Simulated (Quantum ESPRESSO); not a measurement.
**Magnetic state of La2PdO4 from several starts**

A self-consistent run ends on one state, which hangs on the start. Several orders of La2PdO4 are started in Quantum ESPRESSO and their energies compared.

Main program and level: Quantum ESPRESSO 7.5; PBE with U = 2 eV on Pd d (ortho-atomic projectors); plane waves with GBRV 1.5 PBE potentials, no spin-orbit coupling.

## (1) Starting point

The structure is tetragonal, space group I4/mmm (No. 139). The conventional cell has a = 4.055 Å, b = 4.055 Å, c = 12.620 Å, α = 90.00°, β = 90.00°, γ = 90.00°. Nearest to La lie 8 O at 2.39 to 2.77 Å. Nearest to Pd lie 4 O at 2.03 Å. Nearest to O lie 2 Pd at 2.03 Å and 4 La at 2.77 Å. Nearest to O lie 4 La at 2.39 Å. Farther neighbours and most contacts between anions are not listed.

The cell comes from the Crystallography Open Database.

## (2) Run 1, typed as ferro +

The signs are those of the starting moments on the seeded atoms, the atoms that are given a moment.

File pw.in:

```
&CONTROL
  calculation = 'scf'
  prefix = 'pwscf'
  outdir = './tmp'
  pseudo_dir = './pseudo'
  disk_io = 'nowf'
/
&SYSTEM
  ibrav = 0
  celldm(1) = 8
  nat = 7
  ntyp = 3
  ecutwfc = 40
  ecutrho = 280
  nbnd = 43
  occupations = 'smearing'
  smearing = 'fd'
  degauss = 0.00367493
  nspin = 2
  starting_magnetization(1) = 0
  starting_magnetization(2) = 0.0625
  starting_magnetization(3) = 0
/
&ELECTRONS
  conv_thr = 1.4d-08
  electron_maxstep = 150
  mixing_beta = 0.3
/
ATOMIC_SPECIES
La    138.9055 la_pbe_v1.uspp.F.UPF
Pd    106.4200 pd_pbe_v1.4.uspp.F.UPF
O      15.9990 o_pbe_v1.2.uspp.F.UPF
CELL_PARAMETERS alat
  -0.4789274647098    0.4789274647098    1.4905214807986
   0.4789274647098   -0.4789274647098    1.4905214807986
   0.4789274647098    0.4789274647098   -1.4905214807986
ATOMIC_POSITIONS crystal
La      0.3510000000    0.3510000000    0.0000000000
La      0.6490000000    0.6490000000    0.0000000000
Pd      0.0000000000    0.0000000000    0.0000000000
O       0.5000000000    0.0000000000    0.5000000000
O       0.0000000000    0.5000000000    0.5000000000
O       0.7500000000    0.2500000000    0.5000000000
O       0.2500000000    0.7500000000    0.5000000000
K_POINTS automatic
8 8 8 0 0 0
HUBBARD {ortho-atomic}
U Pd-4d 2.0000
```

Command:

```bash
OMP_NUM_THREADS=1 mpirun -n 4 pw.x -nk 4 -in pw.in > pw.out
```

What it wrote:

```text
Program PWSCF v.7.5 starts

     Message from routine setup:
     using ibrav=0 with symmetry is DISCOURAGED, use correct ibrav instead

     K-points division:     npool     =       4
     Subspace diagonalization in iterative solution of the eigenvalue problem:

     G-vector sticks info
     --------------------
     sticks:   dense  smooth     PW     G-vecs:    dense   smooth      PW
     Sum        2867    1645    577                55439    23925    5029

     Using Slab Decomposition

     bravais-lattice index     =            0
     lattice parameter (alat)  =       8.0000  a.u.
     unit-cell volume          =     700.1767 (a.u.)^3
     number of atoms/cell      =            7
     number of atomic types    =            3
     number of electrons       =        62.00
     number of Kohn-Sham states=           43
     kinetic-energy cutoff     =      40.0000  Ry
     charge density cutoff     =     280.0000  Ry
     scf convergence threshold =      1.4E-08
     mixing beta               =       0.3000
     number of iterations used =            8  plain     mixing
     Exchange-correlation= SLA  PW   PBE  PBE
                           (   1   4   3   4   0   0   0)
     Hubbard projectors: ortho-atomic
     Hubbard parameters of DFT+U (Dudarev formulation) in eV:
     U(Pd-4d) =  2.0000

     Internal variables: lda_plus_u =T, lda_plus_u_kind = 0

     Internal variables: orbital_resolved =F, hub_pot_fix =F, apply_U = F

     celldm(1)=   8.000000  celldm(2)=   0.000000  celldm(3)=   0.000000
     celldm(4)=   0.000000  celldm(5)=   0.000000  celldm(6)=   0.000000

     crystal axes: (cart. coord. in units of alat)
               a(1) = (  -0.478927   0.478927   1.490521 )
               a(2) = (   0.478927  -0.478927   1.490521 )
               a(3) = (   0.478927   0.478927  -1.490521 )

     reciprocal axes: (cart. coord. in units 2 pi/alat)
               b(1) = ( -0.000000  1.043999  0.335453 )
               b(2) = (  1.043999 -0.000000  0.335453 )
               b(3) = (  1.043999  1.043999  0.000000 )

     PseudoPot. # 1 for La read from file:
     la_pbe_v1.uspp.F.UPF
     Pseudo is Ultrasoft + core correction, Zval = 11.0
     Generated by new atomic code, or converted to UPF format
     Using radial grid of  995 points,  8 beta functions with:
                l(1) =   0
                l(2) =   0
                l(3) =   1
                l(4) =   1
                l(5) =   2
                l(6) =   2
                l(7) =   3
                l(8) =   3
     Q(r) pseudized with  8 coefficients,  rinner =    1.700   1.700   1.700
                                                       1.700   1.700   1.700
                                                       1.700

     PseudoPot. # 2 for Pd read from file:
     pd_pbe_v1.4.uspp.F.UPF
     Pseudo is Ultrasoft + core correction, Zval = 16.0
     Generated by new atomic code, or converted to UPF format
     Using radial grid of  887 points,  6 beta functions with:
                l(1) =   0
                l(2) =   0
                l(3) =   1
                l(4) =   1
                l(5) =   2
                l(6) =   2
     Q(r) pseudized with  8 coefficients,  rinner =    1.130   1.130   1.130
                                                       1.130   1.130

     PseudoPot. # 3 for O  read from file:
     o_pbe_v1.2.uspp.F.UPF
     Pseudo is Ultrasoft + core correction, Zval =  6.0
     Generated by new atomic code, or converted to UPF format
     Using radial grid of  737 points,  5 beta functions with:
                l(1) =   0
                l(2) =   0
                l(3) =   1
                l(4) =   1
                l(5) =   2
     Q(r) pseudized with  8 coefficients,  rinner =    0.900   0.900   0.900
                                                       0.900   0.900

     atomic species   valence    mass     pseudopotential
     La               11.00   138.90550     La( 1.00)
     Pd               16.00   106.42000     Pd( 1.00)
     O                 6.00    15.99900     O ( 1.00)

     Starting magnetic structure
     atomic species   magnetization
     La              0.000
     Pd              0.062
     O               0.000

     16 Sym. Ops., with inversion, found

   Cartesian axes

     site n.     atom                  positions (alat units)
         1        La     tau(   1) = (   0.0000000  -0.0000000   1.0463461  )
         2        La     tau(   2) = (   0.0000000  -0.0000000   1.9346969  )
         3        Pd     tau(   3) = (   0.0000000   0.0000000   0.0000000  )
         4        O      tau(   4) = (   0.0000000   0.4789275   0.0000000  )
         5        O      tau(   5) = (   0.4789275   0.0000000   0.0000000  )
         6        O      tau(   6) = (   0.0000000   0.4789275   0.7452607  )
         7        O      tau(   7) = (   0.4789275   0.0000000   0.7452607  )

     number of k points=    59  Fermi-Dirac smearing, width (Ry)=  0.0037
                       cart. coord. in units 2pi/alat
        k(    1) = (   0.0000000   0.0000000   0.0000000), wk =   0.0019531
        k(    2) = (   0.1304999   0.1304999   0.0000000), wk =   0.0078125
        k(    3) = (   0.2609999   0.2609999   0.0000000), wk =   0.0078125
        k(    4) = (   0.3914998   0.3914998   0.0000000), wk =   0.0078125
        k(    5) = (  -0.5219997  -0.5219997   0.0000000), wk =   0.0039062
        [... 54 further k-points ...]

     Dense  grid:    55439 G-vectors     FFT dimensions: (  72,  72,  72)

     Smooth grid:    23925 G-vectors     FFT dimensions: (  54,  54,  54)

     Check: negative core charge=   -0.000002
     Generating pointlists ...
     new r_m :   0.2334 (alat units)  1.8668 (a.u.) for type    1
     new r_m :   0.1976 (alat units)  1.5805 (a.u.) for type    2
     new r_m :   0.1976 (alat units)  1.5805 (a.u.) for type    3

     Initial potential from superposition of free atoms

     starting charge      61.4358, renormalised to      62.0000

     negative rho (up, down):  1.102E-01 1.055E-01

     STARTING HUBBARD OCCUPATIONS:

     =================== HUBBARD OCCUPATIONS ===================
     ------------------------ ATOM    3 ------------------------
     Tr[ns(  3)] (up, down, total) =   5.00000  4.50000  9.50000
     Atomic magnetic moment for atom   3 =   0.50000
     [... lines left out ...]
     Number of occupied Hubbard levels =    9.5000

     Atomic wfc used for Hubbard projectors are orthogonalized

     Starting wfcs are   68 randomized atomic wfcs

     Self-consistent Calculation

     iteration #  1     ecut=    40.00 Ry     beta= 0.30
     Davidson diagonalization with overlap
     ethr =  1.00E-02,  avg # of iterations =  2.0

     =================== HUBBARD OCCUPATIONS ===================
     ------------------------ ATOM    3 ------------------------
     Tr[ns(  3)] (up, down, total) =   3.70395  3.26175  6.96570
     Atomic magnetic moment for atom   3 =   0.44220
     [... lines left out ...]
     Number of occupied Hubbard levels =    6.9657

     negative rho (up, down):  1.044E-01 9.908E-02

     total energy              =    -532.34795848 Ry
     estimated scf accuracy    <       4.95644703 Ry

     total magnetization       =     0.30 Bohr mag/cell
     absolute magnetization    =     0.61 Bohr mag/cell

     iteration #  2     ecut=    40.00 Ry     beta= 0.30
     Davidson diagonalization with overlap
     ethr =  7.99E-03,  avg # of iterations =  3.0

     negative rho (up, down):  1.027E-01 9.811E-02

     total energy              =    -533.36116006 Ry
     estimated scf accuracy    <       1.70232979 Ry

     total magnetization       =     0.11 Bohr mag/cell
     absolute magnetization    =     0.19 Bohr mag/cell

     iteration #  3     ecut=    40.00 Ry     beta= 0.30
     Davidson diagonalization with overlap
     ethr =  2.75E-03,  avg # of iterations =  1.9

     negative rho (up, down):  1.005E-01 9.659E-02

     total energy              =    -533.69406091 Ry
     estimated scf accuracy    <       0.17805469 Ry

     total magnetization       =     0.10 Bohr mag/cell
     absolute magnetization    =     0.19 Bohr mag/cell

     [... further iterations left out ...]

     iteration # 17     ecut=    40.00 Ry     beta= 0.30
     Davidson diagonalization with overlap
     ethr =  8.52E-10,  avg # of iterations =  2.6

     negative rho (up, down):  8.908E-02 8.908E-02

     total energy              =    -533.70880942 Ry
     estimated scf accuracy    <       0.00000008 Ry

     total magnetization       =     0.00 Bohr mag/cell
     absolute magnetization    =     0.00 Bohr mag/cell

     iteration # 18     ecut=    40.00 Ry     beta= 0.30
     Davidson diagonalization with overlap
     ethr =  1.29E-10,  avg # of iterations =  4.0

     negative rho (up, down):  8.908E-02 8.908E-02

     total energy              =    -533.70880938 Ry
     estimated scf accuracy    <       0.00000006 Ry

     total magnetization       =     0.00 Bohr mag/cell
     absolute magnetization    =     0.00 Bohr mag/cell

     iteration # 19     ecut=    40.00 Ry     beta= 0.30
     Davidson diagonalization with overlap
     ethr =  9.40E-11,  avg # of iterations =  4.0

     negative rho (up, down):  8.908E-02 8.908E-02

     total energy              =    -533.70880948 Ry
     estimated scf accuracy    <       0.00000010 Ry

     total magnetization       =     0.00 Bohr mag/cell
     absolute magnetization    =     0.00 Bohr mag/cell

     iteration # 20     ecut=    40.00 Ry     beta= 0.30
     Davidson diagonalization with overlap
     ethr =  9.40E-11,  avg # of iterations =  3.2

     negative rho (up, down):  8.908E-02 8.908E-02

     Magnetic moment per site  (integrated on atomic sphere of radius R)
     atom   1 (R=0.233)  charge=  6.2903  magn= -0.0000
     atom   2 (R=0.233)  charge=  6.2903  magn= -0.0000
     atom   3 (R=0.198)  charge= 12.0875  magn=  0.0003
     atom   4 (R=0.198)  charge=  5.5146  magn=  0.0003
     atom   5 (R=0.198)  charge=  5.5146  magn=  0.0003
     atom   6 (R=0.198)  charge=  5.5538  magn=  0.0000
     atom   7 (R=0.198)  charge=  5.5538  magn=  0.0000

     End of self-consistent calculation

     =================== HUBBARD OCCUPATIONS ===================
     ------------------------ ATOM    3 ------------------------
     Tr[ns(  3)] (up, down, total) =   4.37514  4.37488  8.75002
     Atomic magnetic moment for atom   3 =   0.00027
     [... lines left out ...]
     Number of occupied Hubbard levels =    8.7500

     Number of k-points >= 100: set verbosity='high' to print the bands.

     the Fermi energy is    11.1743 ev

!    total energy              =    -533.70880950 Ry
     estimated scf accuracy    <       0.00000001 Ry
     smearing contrib. (-TS)   =      -0.00151010 Ry
     internal energy E=F+TS    =    -533.70729941 Ry

     The total energy is F=E-TS. E is the sum of the following terms:
     one-electron contribution =    -129.58558635 Ry
     hartree contribution      =     107.38488163 Ry
     xc contribution           =    -159.48480125 Ry
     ewald contribution        =    -352.07679486 Ry
     Hubbard energy            =       0.05500143 Ry

     total magnetization       =     0.00 Bohr mag/cell
     absolute magnetization    =     0.00 Bohr mag/cell

     convergence has been achieved in  20 iterations

=------------------------------------------------------------------------------=
   JOB DONE.
=------------------------------------------------------------------------------=
```

It took 7 min on 4 MPI ranks of Arm Neoverse V1, shared host; peak memory 1.2 GiB.

Spin moment in the atom's sphere by atom:

```tsv
atom	spin moment in the atom's sphere (μB)
La1	0.0000
La2	0.0000
Pd3	0.0003
O4	0.0003
O5	0.0003
O6	0.0000
O7	0.0000
```

Numbers from this step:

```
smearing term TS       : 0.02055 eV
magnetization          : 0 μB
absolute magnetization : 0 μB
final state            : non-magnetic
```

[end of part 1 of 2]

[Logs and program files are shortened in this print: banners, set-up blocks, solver, clock and traceback lines can be left out without a mark of their own.]

[Logs are printed without paths, hosts, clocks, repeated set-up lines and the standing remarks that a program may print on its own settings, such as how far it seeks lower states.]

[Hosts, paths, dates, database ids (printed as entryN), source tags and the programs' standing remarks are cut or masked in the printed files.]

[Where a cell is said to come from a database of computed structures, the database is the Materials Project.]
